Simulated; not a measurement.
# Quasiparticle gap of GaS (layers cut from the bulk crystal)

How far does one-shot GW move the PBEsol gap of GaS (layers cut from the bulk crystal)?

Main program and level: unnamed code; PBEsol, then G0W0 on it, plane waves, PAW.

## Step 1: The structure

The cell holds 12 atoms: 6 S and 6 Ga. Its edges and angles: a = 3.604 Å, b = 3.604 Å, c = 68.300 Å, α = 90.0°, β = 90.0°, γ = 120.0°. It derives from GaS. Regions: layer 1, 4 atoms (2 S and 2 Ga); layer 2, 4 atoms (2 S and 2 Ga); layer 3, 4 atoms (2 S and 2 Ga). Vacuum lies along c.

The start is a generated structure, not a measured one. At the settings of the band run the largest force is still 0.06 eV/Å. The Coulomb interaction is cut off across the vacuum.

## Step 2: Relaxing the structure

Gaps follow bond lengths, so the structure is brought to rest first.

This step: DFT, PBEsol-D3(BJ), plane waves, PAW; PAW set soft_1.

File input.yaml:

```yaml
crystal:
  lattice:
    - [3.6036486935, 0.0, 0.0]
    - [-1.8018243468, 3.120851315, 0.0]
    - [0.0, 0.0, 68.3]
  atoms:
    - { symbol: S, position: [0.76194846, 0.23805154, 0.3495899871] }
    - { symbol: Ga, position: [0.0952818, 0.9047182, 0.3651909863] }
    - { symbol: Ga, position: [0.0952818, 0.9047182, 0.4008615553] }
    - { symbol: S, position: [0.42861513, 0.57138487, 0.4164625545] }
    - { symbol: S, position: [0.0952818, 0.9047182, 0.46656372] }
    - { symbol: Ga, position: [0.42861513, 0.57138487, 0.4821647118] }
    - { symbol: Ga, position: [0.42861513, 0.57138487, 0.5178352882] }
    - { symbol: S, position: [0.76194846, 0.23805154, 0.53343628] }
    - { symbol: S, position: [0.42861513, 0.57138487, 0.5835374455] }
    - { symbol: Ga, position: [0.76194846, 0.23805154, 0.5991384447] }
    - { symbol: Ga, position: [0.76194846, 0.23805154, 0.6348090137] }
    - { symbol: S, position: [0.0952818, 0.9047182, 0.6504100129] }
  periodic: [true, true, false]
kpoints:
  mp_grid: { grid: [6, 6, 1] }
hamiltonian:
  xc: pbesol
  dispersion: d3bj
  pseudopotentials: { kind: paw, paw: { folder: soft_1 }, xc_functional: pbe }
scf:
  occupations: { method: fermi_dirac, width: 0.02 }
relax:
  f_tol: 0.01
  max_steps: 100
  cell: {}
output:
  write_density: true
  write_potential: true
  elf: true
  volumetric_format: npy
```

Command:

```console
> dft run input.yaml --threads 4 --pin off --max-ram 17510MiB --backend cpu --events-out ev --progress --plain --runs-dir out
```

Numbers of over 12 decimals in the logs are rounded to 6 here.

What it wrote:

```text
Engine: dft, aarch64-unknown-linux-gnu
Pseudopotentials: kind: paw
Pseudopotential: S, paw, valence charge 6, recommended cutoff 420 eV (normal), soft_1/S.paw
Pseudopotential: Ga, paw, valence charge 13, recommended cutoff 420 eV (normal), soft_1/Ga.paw
Functional definition: PBEsol
  exchange = pbesol_x
  correlation = pbesol_c
Crystal: 12 atoms, lattice volume = 768.133 Å³
Basis set: ecut = 420 eV, 14821 PW (Γ), exchange–correlation on 50×50×960 points (8 copies of the dense FFT grid, shifted against one another)
Bands: 69, of which v1, the nominal top of the filled ones, is band 57 counted from 1 (56 counted from 0)
Symmetry: 12 space group operations
Space group: P-3m1 (ITA 164), of the structure as read, at distance tolerance 9.2e-5 Å
k-points: 7 of 36
Non-local potential: S, projectors of the file, l = 0: 2, l = 1: 2, l = 2: 1
Non-local potential: Ga, projectors of the file, l = 0: 2, l = 1: 2, l = 2: 3, l = 3: 1
PAW form: soft (Blöchl's): semilocal exchange-correlation on the pseudo side does not see the compensation charge
PAW frozen core: S, regenerated for the run's functional, and the local potential with it (the file was generated under x = pbe(κ = 0.804, μ = 0.219515), c = pbe(β = 0.066725))
PAW frozen core: Ga, regenerated for the run's functional, and the local potential with it (the file was generated under x = pbe(κ = 0.804, μ = 0.219515), c = pbe(β = 0.066725))
PAW one-centre angular grid: S, 110 points (default); XC on 64 Gauss nodes
PAW one-centre angular grid: Ga, 590 points (default); XC on 64 Gauss nodes
Initial density: superposition of atomic densities (neutral atoms: chi_scale 0, normalization atom)
Initial wavefunctions: pseudopotential atomic-orbital guess
Functional: x = pbesol(κ = 0.804, μ = 0.123457), c = pbesol(β = 0.046)
SCF iter   1: F=—  HF=-27780.126014 eV  |F-HF|=—  |Δ(HF+E_count)|=         —  Δρ=2.43e-2  dr2=4.79e0  ethr=3.10e-3  ⟨swp⟩=15.3  Hψ=3213  notcnv=0
preconditioner: auto → Resta (q_TF=auto, 1.985 Å⁻¹)  ε∞=2.1  [insulator: Δε(μ)=2.073 eV  Ē_g=13.651 eV  σ=0.020 eV  W_gap=1.00  n_scr=42 (ndim 8)  ℏωp=14.3 eV  f_vac=0.646  D(μ)=0.00/eV (n_scr^D=0)  ε∞_Penn≈2.1  vacuum switching on, ρ_ref=1.4e-2 e/Å³]
SCF iter   2: F=—  HF=-27779.004676 eV  |F-HF|=—  |Δ(HF+E_count)|=    1.12e0  Δρ=1.31e-2  dr2=9.19e-1  ethr=3.10e-3  ⟨swp⟩=4.7  Hψ=1201  notcnv=0  defer=24
SCF iter   3: F=—  HF=-27778.921826 eV  |F-HF|=—  |Δ(HF+E_count)|=   8.29e-2  Δρ=5.33e-3  dr2=1.99e-1  ethr=8.07e-4  ⟨swp⟩=4.0  Hψ=1124  notcnv=0  defer=24
SCF iter   4: F=—  HF=-27778.899827 eV  |F-HF|=—  |Δ(HF+E_count)|=   2.20e-2  Δρ=1.41e-3  dr2=1.26e-2  ethr=1.74e-4  ⟨swp⟩=4.0  Hψ=1240  notcnv=0  defer=24
SCF iter   5: F=—  HF=-27778.900015 eV  |F-HF|=—  |Δ(HF+E_count)|=   1.88e-4  Δρ=3.70e-4  dr2=6.99e-3  ethr=1.10e-5  ⟨swp⟩=3.1  Hψ=1157  notcnv=0  defer=24
SCF iter   6: F=—  HF=-27778.899159 eV  |F-HF|=—  |Δ(HF+E_count)|=   8.56e-4  Δρ=1.90e-4  dr2=6.05e-4  ethr=6.13e-6  ⟨swp⟩=2.9  Hψ=687  notcnv=0  defer=24
SCF iter   7: F=—  HF=-27778.899255 eV  |F-HF|=—  |Δ(HF+E_count)|=   9.60e-5  Δρ=8.95e-5  dr2=7.74e-5  ethr=5.30e-7  ⟨swp⟩=3.0  Hψ=947  notcnv=0  defer=24
SCF iter   8: F=—  HF=-27778.899369 eV  |F-HF|=—  |Δ(HF+E_count)|=   1.14e-4  Δρ=2.58e-5  dr2=6.06e-6  ethr=6.79e-8  ⟨swp⟩=3.1  Hψ=1161  notcnv=0  defer=24
SCF iter   9: F=—  HF=-27778.899375 eV  |F-HF|=—  |Δ(HF+E_count)|=   6.22e-6  Δρ=1.08e-5  dr2=1.41e-6  ethr=5.31e-9  ⟨swp⟩=3.0  Hψ=974  notcnv=0  defer=24
SCF iter  10: F=—  HF=-27778.899375 eV  |F-HF|=—  |Δ(HF+E_count)|=   3.75e-7  Δρ=3.17e-6  dr2=1.57e-7  ethr=1.23e-9  ⟨swp⟩=2.9  Hψ=983  notcnv=0  defer=24
SCF iter  11: F=-27778.899375 eV  HF=-27778.899375 eV  |F-HF|=1.17e-8  |Δ(HF+E_count)|=   3.84e-8  Δρ=1.14e-6  dr2=1.65e-8  ethr=8.77e-11  ⟨swp⟩=14.0  Hψ=4912  notcnv=0
SCF 1 converged in 11 iterations: F = -27778.899375 eV  dr2 = 1.65e-8
  greatest PAW one-centre occupation: 0.995 electrons in one spin orbital (limit 2), on the Ga atom at site 9 (counted from 0), in its partial waves of l = 2
relax step   1: F+E_penalty+E_count = -27778.89937490 eV  Δ(F+E_penalty+E_count) = +0.000e0 eV  max|allowed force component| = 1.004e-1 eV/Å  Δτ_max = 0.0000 Å  P = -5.456 N/m  Ω = 768.133 Å³  fix = [c, alpha, beta]  reactions: c -0.000 N/m  (11 SCF iters, dr2 threshold 1.00e-7 eV, accepted)
[... from here on, the SCF cycles and remarks between the steps are left out ...]
relax step   2: F+E_penalty+E_count = -27779.00234563 eV  Δ(F+E_penalty+E_count) = -1.030e-1 eV  max|allowed force component| = 1.658e-1 eV/Å  Δτ_max = 0.1933 Å  P = -1.541 N/m  Ω = 743.329 Å³  energy of the carried Pulay correction = +1.469e-3 eV  fix = [c, alpha, beta]  reactions: c -0.000 N/m  (8 SCF iters, dr2 threshold 1.20e-6 eV, accepted)
relax step   3: F+E_penalty+E_count = -27779.04146126 eV  Δ(F+E_penalty+E_count) = -3.912e-2 eV  max|allowed force component| = 2.632e-2 eV/Å  Δτ_max = 0.1946 Å  P = +0.564 N/m  Ω = 739.454 Å³  energy of the carried Pulay correction = +1.702e-3 eV  fix = [c, alpha, beta]  reactions: c +0.000 N/m  (8 SCF iters, dr2 threshold 1.20e-6 eV, accepted)
relax step   4: F+E_penalty+E_count = -27779.05319778 eV  Δ(F+E_penalty+E_count) = -1.174e-2 eV  max|allowed force component| = 3.309e-2 eV/Å  Δτ_max = 0.1950 Å  P = +0.396 N/m  Ω = 742.103 Å³  energy of the carried Pulay correction = +1.542e-3 eV  fix = [c, alpha, beta]  reactions: c +0.000 N/m  (10 SCF iters, dr2 threshold 8.51e-8 eV, accepted)
relax step   5: F+E_penalty+E_count = -27779.05188734 eV  Δ(F+E_penalty+E_count) = +1.310e-3 eV  max|allowed force component| = 1.303e-1 eV/Å  Δτ_max = 0.0181 Å  P = -0.044 N/m  Ω = 744.638 Å³  energy of the carried Pulay correction = +1.390e-3 eV  fix = [c, alpha, beta]  (7 SCF iters, dr2 threshold 6.84e-8 eV, rejected (line search))
relax step   6: F+E_penalty+E_count = -27779.05410822 eV  Δ(F+E_penalty+E_count) = -9.104e-4 eV  max|allowed force component| = 4.809e-3 eV/Å  Δτ_max = 0.0088 Å  P = +0.099 N/m  Ω = 743.828 Å³  energy of the carried Pulay correction = +1.439e-3 eV  fix = [c, alpha, beta]  reactions: c +0.000 N/m  (12 SCF iters, accepted)
relax step   7: F+E_penalty+E_count = -27779.05426437 eV  Δ(F+E_penalty+E_count) = -1.561e-4 eV  max|allowed force component| = 1.677e-3 eV/Å  Δτ_max = 0.0193 Å  P = +0.014 N/m  Ω = 744.040 Å³  energy of the carried Pulay correction = +1.426e-3 eV  fix = [c, alpha, beta]  reactions: c +0.000 N/m  (8 SCF iters, dr2 threshold 2.63e-9 eV, accepted)
relax step   8: F+E_penalty+E_count = -27779.05285425 eV  Δ(F+E_penalty+E_count) = +1.410e-3 eV  max|allowed force component| = 1.735e-3 eV/Å  Δτ_max = 0.0000 Å  P = +0.014 N/m  Ω = 744.040 Å³  fix = [c, alpha, beta]  reactions: c +0.000 N/m  stress off target by 1.43e-2 N/m on what of the cell is left free  SCF on the basis re-selected at this cell (its energy is not comparable with the rows above)  (8 SCF iters)
basis re-selected at this cell: Δ(F+E_penalty+E_count) = +1.410e-3 eV, ΔP = -0.000 N/m vs the last step (what re-selecting the basis moved, of the pressure what is left beyond the Pulay correction that the steps carried, after the strain that the cell walked since its last selection, with what the two solves' SCF thresholds leave and, on support functions, any second-order correction that the steps lacked; it is no measure of the basis error at this ecutwfc). The dense FFT grid was sized anew with the basis: this SCF ran on 24×24×480 points, the steps before it on 25×25×480, so part of this shift can come from that change (see relax.cell in the input reference). [rest of the remark cut]
SCF converged after 8 iterations
Free energy (F): -27779.052854 eV
Harris-Foulkes:  -27779.052854 eV  (|F-HF|=1.20e-10)
Internal energy: -27779.052854 eV  (E = F + TS)
E sigma→0 (E₀):  -27779.052854 eV
Fermi energy:    -4.808081 eV
--- Per-component energies (eV) ---
  E_band       = -1834.099986
  E_kinetic    = 1306.606832
  E_local      = -1063780.870095  (includes V_loc(G=0)·N_el)
  E_nonlocal   = -343.557476
  E_hartree    = 532158.115917
  E_xc         = -905.578548
  E_vxc        = -832.375779  (∫ρ·V_xc dr)
  E_paw        = -15265.930299  (= ΣΔE_a)
  E_vpaw       = -2500.133083  (= ΣTr[D̂ρ^β])
  E_aug_tail   = -0.001278  (compensation charges beyond the density's cutoff)
  E_ewald      = 519049.346965
  E_disp       = -2.734444  (pairwise vdW)
  E_core_change = 5.549571  (= ΣΔE_core)
  E_smearing   = -0.000000  (= −TS)
  E_closure    = -0.000000  (closes the sum)
  Σ components = -27779.052854   (vs F -27779.052854, Δ=0.00e0)
--- Forces (eV/Å), atoms counted from 1 ---
  atom   1  S      0.00000000    -0.00000000    -0.00002323
  atom   2  Ga     0.00000000    -0.00000000     0.00130669
  atom   3  Ga    -0.00000000     0.00000000    -0.00076786
  atom   4  S     -0.00000000     0.00000000     0.00054543
  atom   5  S      0.00000000    -0.00000000    -0.00019514
  atom   6  Ga     0.00000000    -0.00000000     0.00173534
  atom   7  Ga    -0.00000000     0.00000000    -0.00173534
  atom   8  S     -0.00000000     0.00000000     0.00019514
  atom   9  S      0.00000000    -0.00000000    -0.00054543
  atom  10  Ga     0.00000000    -0.00000000     0.00076786
  atom  11  Ga    -0.00000000     0.00000000    -0.00130669
  atom  12  S     -0.00000000     0.00000000     0.00002323
  max |Σ_I F_I| component: 1.62e-17 eV/Å
--- 2D stress c σ (N/m, compression-positive) ---
        0.014305      -0.000000       0.000000
       -0.000000       0.014305       0.000000
        0.000000       0.000000       0.000000
  P = ½ c Tr σ = 0.0143 N/m
--- Band table (eV; the first three rows and the last of 7) ---
  k-point 0: bands = [... 53 lower, -6.9234, -6.8966, -6.3011, -5.6675, -3.7141, -3.4294, -3.1822, -2.6048, ... 8 higher]
  k-point 1: bands = [... 53 lower, -7.2704, -6.5574, -6.1681, -5.7877, -2.7856, -2.7007, -2.5966, -2.0249, ... 8 higher]
  k-point 2: bands = [... 53 lower, -7.8659, -6.7519, -6.6615, -6.5954, -3.7154, -3.4715, -3.2481, -2.9367, ... 8 higher]
  k-point 6: bands = [... 53 lower, -8.1952, -7.5739, -7.5739, -7.4937, -3.2447, -3.2447, -2.9515, -2.8665, ... 8 higher]
  ° read free of the cell's end (the report's vacuum.weakly_bound_levels)
--- Relaxed structure (7 steps of the walk, 6 accepted, 1 SCFs on fresh bases) ---
  F+E_penalty+E_count = -27779.05285425 eV   max|allowed force component| = 1.735e-3 eV/Å   (the final SCF, on the basis selected at the relaxed cell)
  cell:  # Å, volume = 744.0395 Å³
    - [3.546683, 2.8411267113761652e-11, 0]
    - [-1.773341, 3.071517, 0]
    - [0, 0, 68.3]
  atoms:
    - { symbol: S, position: [0.761948, 0.238052, 0.356649] }
    - { symbol: Ga, position: [0.095282, 0.904718, 0.372633] }
    - { symbol: Ga, position: [0.095282, 0.904718, 0.408040] }
    - { symbol: S, position: [0.428615, 0.571385, 0.423959] }
    - { symbol: S, position: [0.095282, 0.904718, 0.466402] }
    - { symbol: Ga, position: [0.428615, 0.571385, 0.482311] }
    - { symbol: Ga, position: [0.428615, 0.571385, 0.517689] }
    - { symbol: S, position: [0.761948, 0.238052, 0.533598] }
    - { symbol: S, position: [0.428615, 0.571385, 0.576041] }
    - { symbol: Ga, position: [0.761948, 0.238052, 0.591960] }
    - { symbol: Ga, position: [0.761948, 0.238052, 0.627367] }
    - { symbol: S, position: [0.095282, 0.904718, 0.643351] }
```

It took 61 s on 4 threads of Arm Neoverse V2, shared host; peak memory 1.6 GiB; 4 min of CPU time.

The steps of the relaxation:

| step | energy less that of the first step (eV) | largest force component (eV/Å) | volume (Å³) |
| --- | --- | --- | --- |
| 1 | 0.0000 | 0.1004 | 768.13 |
| 2 | -0.1030 | 0.1658 | 743.33 |
| 3 | -0.1421 | 0.0263 | 739.45 |
| 4 | -0.1538 | 0.0331 | 742.10 |
| 5 | -0.1525 | 0.1303 | 744.64 |
| 6 | -0.1547 | 0.0048 | 743.83 |
| 7 | -0.1549 | 0.0017 | 744.04 |
| 8* | -0.1535 | 0.0017 | 744.04 |

Relaxation steps marked * repeat the geometry before them on a plane-wave basis chosen anew for their cell, so energy and pressure can jump there. Relaxation step 5 was tried and not accepted.

Forces are held to the 12 operations that the run works with; a distortion that breaks them can't arise in this run.

| cell as run | before | after | change |
| --- | --- | --- | --- |
| a (Å) | 3.604 | 3.547 | -1.6 % |
| b (Å) | 3.604 | 3.547 | -1.6 % |

The atoms that moved most (Å, along periodic axes as changes of fractional coordinates times the final cell, across vacuum about the mean position):

| atom | dx | dy | dz | length |
| --- | --- | --- | --- | --- |
| S4 | 0.000 | 0.000 | 0.512 | 0.512 |
| S9 | 0.000 | 0.000 | -0.512 | 0.512 |
| Ga11 | 0.000 | 0.000 | -0.508 | 0.508 |
| Ga2 | 0.000 | 0.000 | 0.508 | 0.508 |
| Ga3 | 0.000 | 0.000 | 0.490 | 0.490 |
| Ga10 | 0.000 | 0.000 | -0.490 | 0.490 |
| S12 | 0.000 | 0.000 | -0.482 | 0.482 |
| S1 | 0.000 | 0.000 | 0.482 | 0.482 |

Final coordinates:

```cif
data_structure
_symmetry_space_group_name_H-M 'P 1'
_symmetry_Int_Tables_number 1
_cell_length_a 3.5467
_cell_length_b 3.5467
_cell_length_c 68.3000
_cell_angle_alpha 90.000
_cell_angle_beta 90.000
_cell_angle_gamma 120.000
_cell_volume 744.04
loop_
_atom_site_label
_atom_site_type_symbol
_atom_site_fract_x
_atom_site_fract_y
_atom_site_fract_z
_atom_site_occupancy
S1 S 0.76195 0.23805 0.35665 1
Ga2 Ga 0.09528 0.90472 0.37263 1
Ga3 Ga 0.09528 0.90472 0.40804 1
S4 S 0.42862 0.57138 0.42396 1
S5 S 0.09528 0.90472 0.46640 1
Ga6 Ga 0.42862 0.57138 0.48231 1
Ga7 Ga 0.42862 0.57138 0.51769 1
S8 S 0.76195 0.23805 0.53360 1
S9 S 0.42862 0.57138 0.57604 1
Ga10 Ga 0.76195 0.23805 0.59196 1
Ga11 Ga 0.76195 0.23805 0.62737 1
S12 S 0.09528 0.90472 0.64335 1
```

(Continued in part 2 of 3.)

[Paths, hosts, dates, memory and timing lines, banners, echoed tables and standing remarks are left out of the program output.]

[Logs are printed without paths, hosts, clocks, repeated set-up lines and the standing remarks that a program may print on its own settings, such as how far it seeks lower states.]

[Runs of the session that timed out or met a known fault of the program may be left out.]

[Cells called generated may have been cut or substituted from an entry of the Crystallography Open Database or the Materials Project.]

[Hosts, paths, dates, database ids (printed as entryN), source tags and the programs' standing remarks are cut or masked in the printed files.]
